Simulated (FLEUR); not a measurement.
# Magnetic state of NaFeO2 from several starts, part 3 of 3

Aim: find out whether NaFeO2 carries moments, and which collinear order costs least.

FLEUR MaX-R8.1; PBE with U = 4.5 eV on Fe d; all-electron FLAPW, Dirac cores, scalar-relativistic bands.

So far, largest spin moment in the muffin-tin sphere (μB): step 2 (start 1: ferro +) 4.26; step 3 (order 2, typed as antiferro q=(0,1/2,1/2) +-) 4.17; step 4 (start 3: antiferro q=(0,0,1/2) +-) 4.17.

The database entry behind the starting cell differs from later determinations by our own check (an axis about 1.0 % short against later determinations), so it need not match the best structure at ambient conditions.

## Step 5: Run 4 (antiferro q=(1/2,1/2,1/2) +-)

Another pattern of signs weighs the neighbour shells otherwise.

This order needs a doubled cell of 8 atoms. The mesh is halved along the doubled vector, so that both cells sample the same points. The k list default-1 (kpts.xml, not shown) is a Γ-centred 5×10×10 mesh.

inp.xml reads:

```
<?xml version="1.0" encoding="UTF-8" standalone="no"?>
<fleurInput fleurInputVersion="0.39">
   <comment>
      NaFeO2
   </comment>
   <calculationSetup>
      <cutoffs Kmax="4.4" Gmax="13.2" GmaxXC="13.2" numbands="0"/>
      <scfLoop itmax="120" minDistance="0.0001" maxIterBroyd="15" imix="Anderson" alpha="0.05" precondParam="0.0" spinf="2.0" sdNocoIR="T"/>
      <coreElectrons ctail="T" frcor="F" kcrel="0" coretail_lmax="0"/>
      <xcFunctional name="pbe" relativisticCorrections="F"/>
      <magnetism jspins="2"/>
      <soc l_soc="F" theta="0.0" phi="0.0" spav="F"/>
      <expertModes spex="0" secvar="F"/>
      <geometryOptimization l_f="F" forcealpha="1.0" forcemix="BFGS" epsdisp="0.00001" epsforce="0.00001"/>
      <ldaU l_linMix="F" mixParam="0.05" spinf="1.0"/>
   </calculationSetup>
   <cell>
      <bzIntegration valenceElectrons="74.0" mode="hist" fermiSmearingEnergy="0.00183747">
         <kPointListSelection listName="default-1"/>
         <xi:include xmlns:xi="http://www.w3.org/2001/XInclude" href="kpts.xml"> </xi:include>
      </bzIntegration>
      <xi:include xmlns:xi="http://www.w3.org/2001/XInclude" href="sym.xml"> </xi:include>
      <bulkLattice scale="1.0">
         <bravaisMatrix>
            <row-1>    5.7045875788331681     3.2935451740866943    20.0740181303883070</row-1>
            <row-2>    0.0000000000566918     3.2935451740866943    20.0740181304072003</row-2>
            <row-3>    2.8522937894354814    -1.6467725872606658    20.0740181303694065</row-3>
         </bravaisMatrix>
      </bulkLattice>
   </cell>
   <atomSpecies>
      <species name="Sodium (Na)" element="Na" atomicNumber="11">
         <mtSphere radius="2.8" gridPoints="925" logIncrement="0.012"/>
         <atomicCutoffs lmax="10" lnonsphr="8"/>
         <electronConfig flipSpins="F">
            <coreConfig>(1s1/2)</coreConfig>
            <valenceConfig>(2s1/2) (2p1/2) (2p3/2) (3s1/2)</valenceConfig>
            <stateOccupation state="(3s1/2)" spinUp="0.500000" spinDown="0.500000"/>
         </electronConfig>
         <energyParameters s="3" p="3" d="3" f="4"/>
         <lo type="SCLO" l="0" n="2" eDeriv="0"/>
         <lo type="SCLO" l="1" n="2" eDeriv="0"/>
      </species>
      <species name="Iron (Fe) 4.000" element="Fe" atomicNumber="26">
         <mtSphere radius="2.3" gridPoints="761" logIncrement="0.016"/>
         <atomicCutoffs lmax="8" lnonsphr="6"/>
         <electronConfig flipSpins="F">
            <coreConfig>(1s1/2) (2s1/2) (2p1/2) (2p3/2)</coreConfig>
            <valenceConfig>(3s1/2) (3p1/2) (3p3/2) (4s1/2) (3d3/2) (3d5/2)</valenceConfig>
            <stateOccupation state="(3d3/2)" spinUp="2.0" spinDown="0.4"/>
            <stateOccupation state="(3d5/2)" spinUp="3.0" spinDown="0.6"/>
         </electronConfig>
         <energyParameters s="4" p="4" d="3" f="4"/>
         <ldaU l="2" U="4.5" J="0.0" l_amf="F"/>
         <lo type="SCLO" l="0" n="3" eDeriv="0"/>
         <lo type="SCLO" l="1" n="3" eDeriv="0"/>
      </species>
      <species name="Iron (Fe) -4.000" element="Fe" atomicNumber="26">
         <mtSphere radius="2.3" gridPoints="761" logIncrement="0.016"/>
         <atomicCutoffs lmax="8" lnonsphr="6"/>
         <electronConfig flipSpins="F">
            <coreConfig>(1s1/2) (2s1/2) (2p1/2) (2p3/2)</coreConfig>
            <valenceConfig>(3s1/2) (3p1/2) (3p3/2) (4s1/2) (3d3/2) (3d5/2)</valenceConfig>
            <stateOccupation state="(3d3/2)" spinUp="0.4" spinDown="2.0"/>
            <stateOccupation state="(3d5/2)" spinUp="0.6" spinDown="3.0"/>
         </electronConfig>
         <energyParameters s="4" p="4" d="3" f="4"/>
         <ldaU l="2" U="4.5" J="0.0" l_amf="F"/>
         <lo type="SCLO" l="0" n="3" eDeriv="0"/>
         <lo type="SCLO" l="1" n="3" eDeriv="0"/>
      </species>
      <species name="Oxygen (O)" element="O" atomicNumber="8">
         <mtSphere radius="1.3" gridPoints="431" logIncrement="0.024"/>
         <atomicCutoffs lmax="6" lnonsphr="4"/>
         <electronConfig flipSpins="F">
            <coreConfig>(1s1/2)</coreConfig>
            <valenceConfig>(2s1/2) (2p1/2) (2p3/2)</valenceConfig>
            <stateOccupation state="(2p1/2)" spinUp="0.666667" spinDown="0.666667"/>
            <stateOccupation state="(2p3/2)" spinUp="1.333333" spinDown="1.333333"/>
         </electronConfig>
         <energyParameters s="2" p="2" d="3" f="4"/>
      </species>
   </atomSpecies>
   <atomGroups>
      <atomGroup species="Sodium (Na)">
         <relPos label="                   1">-1.000/4.000 .0000000000 .0000000000</relPos>
         <relPos label="                   2">1.000/4.000 .0000000000 .0000000000</relPos>
         <force calculate="T" relaxXYZ="TTT"/>
      </atomGroup>
      <atomGroup species="Iron (Fe) 4.000">
         <relPos label="                   3">1.000/2.000 1.000/2.000 1.000/2.000</relPos>
         <force calculate="T" relaxXYZ="TTT"/>
      </atomGroup>
      <atomGroup species="Iron (Fe) -4.000">
         <relPos label="                   4">.0000000000 1.000/2.000 1.000/2.000</relPos>
         <force calculate="T" relaxXYZ="TTT"/>
      </atomGroup>
      <atomGroup species="Oxygen (O)">
         <relPos label="                   5">.3610000000 -.2220000000 -.2220000000</relPos>
         <relPos label="                   7">-.3610000000 .2220000000 .2220000000</relPos>
         <force calculate="T" relaxXYZ="TTT"/>
      </atomGroup>
      <atomGroup species="Oxygen (O)">
         <relPos label="                   6">-.1390000000 -.2220000000 -.2220000000</relPos>
         <relPos label="                   8">.1390000000 .2220000000 .2220000000</relPos>
         <force calculate="T" relaxXYZ="TTT"/>
      </atomGroup>
   </atomGroups>
   <output dos="F" band="F" slice="F">
      <bandDOS minEnergy="-.5*Htr" maxEnergy="0.5*Htr" sigma="0.015" storeEVData="T"/>
      <plotting iplot="0" polar="F">
         <plot TwoD="T" vec1="  1.0  0.0  0.0" vec2="  0.0  1.0  0.0" vec3="  0.0  0.0  1.0" zero="  0.0  0.0  0.0" file="plot"/>
      </plotting>
      <moessbauerParams electricFieldGradient="F" isomerShift="F" coreHyperfine="F" valenceHyperfine="F"/>
   </output>
</fleurInput>
```

crystal.txt reads:

```
NaFeO2
&input film=F cartesian=F /
3.01873774436  1.74286904923  10.62271292600
0.00000000003  1.74286904923  10.62271292601
1.50936887219  -0.87143452473  10.62271292599
1.8897261246
1.0 1.0 1.0

8
11 0.00000000000  0.00000000000  0.00000000000
11 0.50000000000  0.00000000000  0.00000000000
26 0.75000000000  0.50000000000  0.50000000000 : 4.000
26 0.25000000000  0.50000000000  0.50000000000 : -4.000
8 0.61100000000  0.77800000000  0.77800000000
8 0.11100000000  0.77800000000  0.77800000000
8 0.88900000000  0.22200000000  0.22200000000
8 0.38900000000  0.22200000000  0.22200000000

&kpt div1=5 div2=10 div3=10 gamma=T /
```

Started as:

```sh
$ OMP_NUM_THREADS=1 inpgen -f crystal.txt > inpgen.log  # inp.xml is then edited as shown
$ OMP_NUM_THREADS=1 mpirun -n 4 fleur_MPI > fleur.log
```

The log of the run:

```text
[banner, memory and clock lines left out]
Welcome to FLEUR        (www.flapw.de)
      MaX-Release 8.1          (www.max-centre.eu)

 ========== k-point set info ==========
 Selected k-point list: default-1
 k-point list type: mesh
 0 x 0 x 0
 Number of k points: 144

 [... set-up left out ...]
 no density matrix found ... skipping LDA+U
 Reset of history
 Iteration:     1   Distance:      29.16916119 me/bohr^3
 Iteration:     2   Distance:      25.55633116 me/bohr^3
 Iteration:     3   Distance:      21.65200363 me/bohr^3
[...]
[... left out ...]
            <freeEnergy value="-3171.3608507542"/>
            <extrapolationTo0K value="-3171.3608507542"/>
         </totalEnergy>
         [... left out ...]
         <ldaUDensityMatrixConvergence>
            <distance spin="1" distance="0.000000"/>
            <distance spin="2" distance="0.000000"/>
         </ldaUDensityMatrixConvergence>
         <densityConvergence units="me/bohr^3">
            <chargeDensity spin="1" distance="0.0000121720"/>
            <chargeDensity spin="2" distance="0.0000121826"/>
            <overallChargeDensity distance="0.0000167976"/>
            <spinDensity distance="0.0000176349"/>
         </densityConvergence>
      </iteration>
```

Elapsed: 22 min, on 4 MPI ranks of Intel Xeon Platinum 8223CL at 3.00GHz (Skylake/Cascade Lake), shared host; peak memory 1.1 GiB; 89 min of CPU time.

Numbers from this step:

* free energy: -86297.1250 eV
* program's band gap on this mesh (in a metal only a level spacing): 1.641 eV
* magnetization: 0 μB
* final state: antiferromagnetic
* largest moment: 4.257 μB

It lies 1.48 meV a seeded atom under the first start, and its largest moment is 4.26 μB against 4.26 μB.

## Step 6: Order 5, typed as no spin polarisation

A spinless run shows what the cell costs with no moments; under a U that can hold a penalty on part-filled orbitals beside the lost exchange.

The k list default-1 (kpts.xml, not shown) is a Γ-centred 10×10×10 mesh.

inp.xml reads:

```
<?xml version="1.0" encoding="UTF-8" standalone="no"?>
<fleurInput fleurInputVersion="0.39">
   <comment>
      NaFeO2
   </comment>
   <calculationSetup>
      <cutoffs Kmax="4.4" Gmax="13.2" GmaxXC="13.2" numbands="0"/>
      <scfLoop itmax="120" minDistance="0.0001" maxIterBroyd="15" imix="Anderson" alpha="0.05" precondParam="0.0" spinf="2.0" sdNocoIR="T"/>
      <coreElectrons ctail="T" frcor="F" kcrel="0" coretail_lmax="0"/>
      <xcFunctional name="pbe" relativisticCorrections="F"/>
      <magnetism jspins="1"/>
      <soc l_soc="F" theta="0.0" phi="0.0" spav="F"/>
      <expertModes spex="0" secvar="F"/>
      <geometryOptimization l_f="F" forcealpha="1.0" forcemix="BFGS" epsdisp="0.00001" epsforce="0.00001"/>
      <ldaU l_linMix="F" mixParam="0.05" spinf="1.0"/>
   </calculationSetup>
   <cell>
      <bzIntegration valenceElectrons="37.0" mode="hist" fermiSmearingEnergy="0.00183747">
         <kPointListSelection listName="default-1"/>
         <xi:include xmlns:xi="http://www.w3.org/2001/XInclude" href="kpts.xml"> </xi:include>
      </bzIntegration>
      <xi:include xmlns:xi="http://www.w3.org/2001/XInclude" href="sym.xml"> </xi:include>
      <bulkLattice scale="1.0">
         <bravaisMatrix>
            <row-1>    2.8522937893976867     1.6467725870716932    10.0370090651941535</row-1>
            <row-2>   -2.8522937893976867     1.6467725870716932    10.0370090651941535</row-2>
            <row-3>    0.0000000000000000    -3.2935451742756672    10.0370090651752548</row-3>
         </bravaisMatrix>
      </bulkLattice>
   </cell>
   <atomSpecies>
      <species name="Sodium (Na)" element="Na" atomicNumber="11">
         <mtSphere radius="2.8" gridPoints="925" logIncrement="0.012"/>
         <atomicCutoffs lmax="10" lnonsphr="8"/>
         <electronConfig flipSpins="F">
            <coreConfig>(1s1/2)</coreConfig>
            <valenceConfig>(2s1/2) (2p1/2) (2p3/2) (3s1/2)</valenceConfig>
            <stateOccupation state="(3s1/2)" spinUp="0.500000" spinDown="0.500000"/>
         </electronConfig>
         <energyParameters s="3" p="3" d="3" f="4"/>
         <lo type="SCLO" l="0" n="2" eDeriv="0"/>
         <lo type="SCLO" l="1" n="2" eDeriv="0"/>
      </species>
      <species name="Iron (Fe)" element="Fe" atomicNumber="26">
         <mtSphere radius="2.3" gridPoints="761" logIncrement="0.016"/>
         <atomicCutoffs lmax="8" lnonsphr="6"/>
         <electronConfig flipSpins="F">
            <coreConfig>(1s1/2) (2s1/2) (2p1/2) (2p3/2)</coreConfig>
            <valenceConfig>(3s1/2) (3p1/2) (3p3/2) (4s1/2) (3d3/2) (3d5/2)</valenceConfig>
            <stateOccupation state="(3d3/2)" spinUp="1.200000" spinDown="1.200000"/>
            <stateOccupation state="(3d5/2)" spinUp="1.800000" spinDown="1.800000"/>
         </electronConfig>
         <energyParameters s="4" p="4" d="3" f="4"/>
         <ldaU l="2" U="4.5" J="0.0" l_amf="F"/>
         <lo type="SCLO" l="0" n="3" eDeriv="0"/>
         <lo type="SCLO" l="1" n="3" eDeriv="0"/>
      </species>
      <species name="Oxygen (O)" element="O" atomicNumber="8">
         <mtSphere radius="1.3" gridPoints="431" logIncrement="0.024"/>
         <atomicCutoffs lmax="6" lnonsphr="4"/>
         <electronConfig flipSpins="F">
            <coreConfig>(1s1/2)</coreConfig>
            <valenceConfig>(2s1/2) (2p1/2) (2p3/2)</valenceConfig>
            <stateOccupation state="(2p1/2)" spinUp="0.666667" spinDown="0.666667"/>
            <stateOccupation state="(2p3/2)" spinUp="1.333333" spinDown="1.333333"/>
         </electronConfig>
         <energyParameters s="2" p="2" d="3" f="4"/>
      </species>
   </atomSpecies>
   <atomGroups>
      <atomGroup species="Sodium (Na)">
         <relPos label="                   1">.0000000000 .0000000000 .0000000000</relPos>
         <force calculate="T" relaxXYZ="TTT"/>
      </atomGroup>
      <atomGroup species="Iron (Fe)">
         <relPos label="                   2">1.000/2.000 1.000/2.000 1.000/2.000</relPos>
         <force calculate="T" relaxXYZ="TTT"/>
      </atomGroup>
      <atomGroup species="Oxygen (O)">
         <relPos label="                   3">-.2220000000 -.2220000000 -.2220000000</relPos>
         <relPos label="                   4">.2220000000 .2220000000 .2220000000</relPos>
         <force calculate="T" relaxXYZ="TTT"/>
      </atomGroup>
   </atomGroups>
   <output dos="F" band="F" slice="F">
      <bandDOS minEnergy="-.5*Htr" maxEnergy="0.5*Htr" sigma="0.015" storeEVData="T"/>
      <plotting iplot="0" polar="F">
         <plot TwoD="T" vec1="  1.0  0.0  0.0" vec2="  0.0  1.0  0.0" vec3="  0.0  0.0  1.0" zero="  0.0  0.0  0.0" file="plot"/>
      </plotting>
      <moessbauerParams electricFieldGradient="F" isomerShift="F" coreHyperfine="F" valenceHyperfine="F"/>
   </output>
</fleurInput>
```

crystal.txt reads:

```
NaFeO2
&input film=F cartesian=F /
1.50936887217  0.87143452463  5.31135646300
-1.50936887217  0.87143452463  5.31135646300
0.00000000000  -1.74286904933  5.31135646299
1.8897261246
1.0 1.0 1.0

4
11 0.00000000000  0.00000000000  0.00000000000
26 0.50000000000  0.50000000000  0.50000000000
8 0.77800000000  0.77800000000  0.77800000000
8 0.22200000000  0.22200000000  0.22200000000

&kpt div1=10 div2=10 div3=10 gamma=T /
```

The log of the run:

```text
[banner, memory and clock lines left out]
Welcome to FLEUR        (www.flapw.de)
      MaX-Release 8.1          (www.max-centre.eu)

 ========== k-point set info ==========
 Selected k-point list: default-1
 k-point list type: mesh
 10 x 10 x 10
 Number of k points: 116

 [... set-up left out ...]
 no density matrix found ... skipping LDA+U
 Reset of history
 Iteration:     1   Distance:      36.41191966 me/bohr^3
 Iteration:     2   Distance:      39.01054707 me/bohr^3
 Iteration:     3   Distance:      35.45543115 me/bohr^3
[...]
<sumOfEigenvalues value="     -882.4885633942">
               <coreElectrons value="-868.3390517788"/>
               <valenceElectrons value="-14.1495116154"/>
            </sumOfEigenvalues>
         [... left out ...]
            <freeEnergy value="-1585.6201052109"/>
            <extrapolationTo0K value="-1585.6198448581"/>
         </totalEnergy>
         [... left out ...]
         <ldaUDensityMatrixConvergence>
            <distance spin="1" distance="0.000007"/>
         </ldaUDensityMatrixConvergence>
         <densityConvergence units="me/bohr^3">
            <chargeDensity spin="1" distance="0.0000987724"/>
         </densityConvergence>
      </iteration>
```

Wall time 78 s (4 MPI ranks); peak memory 0.3 GiB; 5.2 min of CPU time.

This step gave:

| Property | Result |
| --- | --- |
| free energy | -43146.9211 eV |
| program's band gap on this mesh (in a metal only a level spacing) | 0.001348 eV |
| final state | non-magnetic (no spin polarisation) |

It lies 1640 meV a seeded atom over the first start.

## Step 7: The states side by side

Free energies are divided by the number of seeded atoms, so that cells of unlike size compare. Wavevectors q in the names are fractions of the primitive cell's reciprocal vectors.

Orders:

| start | final state | typed order kept | energy over the lowest (meV a seeded atom) | largest sphere moment (μB) | net moment (μB a primitive cell) | mesh matched | CPU time (s) |
| --- | --- | --- | --- | --- | --- | --- | --- |
| ferro + | ferromagnetic | yes | 97.04 | 4.258 | 5 | yes | 476.9 |
| antiferro q=(0,1/2,1/2) +- | antiferromagnetic | yes | 0.6798 | 4.172 | 0 | yes | 6574 |
| antiferro q=(0,0,1/2) +- | antiferromagnetic | yes | 0 | 4.172 | 0 | yes | 2854 |
| antiferro q=(1/2,1/2,1/2) +- | antiferromagnetic | yes | 95.56 | 4.257 | 0 | yes | 5325 |
| no spin polarisation | non-magnetic | - | 1737 | 0 | 0 | yes | 310.5 |

## Step 8: What came out

| Property | Result |
| --- | --- |
| lowest state found | antiferromagnetic (typed antiferro q=(0,0,1/2) +-) |
| largest site spin moment | 4.17 μB |
| next finished state | antiferromagnetic, 0.680 meV a seeded atom higher |
| spinless run over the lowest (under a U no clean measure of the moments) | 1737 meV a seeded atom |

**Reading.** The lowest state found is antiferromagnetic, reached from the start antiferro q=(0,0,1/2) +-, with moments up to 4.17 μB. The two lowest states lie so close that the mesh, the functional or spin–orbit coupling could swap them. Under a U a spinless run can be left with part-filled orbitals, which the U penalises, or fall into a low-spin state, so its energy is no clean measure of what the moments gain. Only 5 starts were tried; other patterns of signs, canted and longer-period orders were not.

[Logs and program files are shortened in this print: banners, set-up blocks, solver, clock and traceback lines can be left out without a mark of their own.]

[Logs are printed without paths, hosts, clocks, repeated set-up lines and the standing remarks that a program may print on its own settings, such as how far it seeks lower states.]

[Hosts, paths, dates, database ids (printed as entryN), source tags and the programs' standing remarks are cut or masked in the printed files.]

[Where a cell is said to come from a database of computed structures, the database is the Materials Project.]
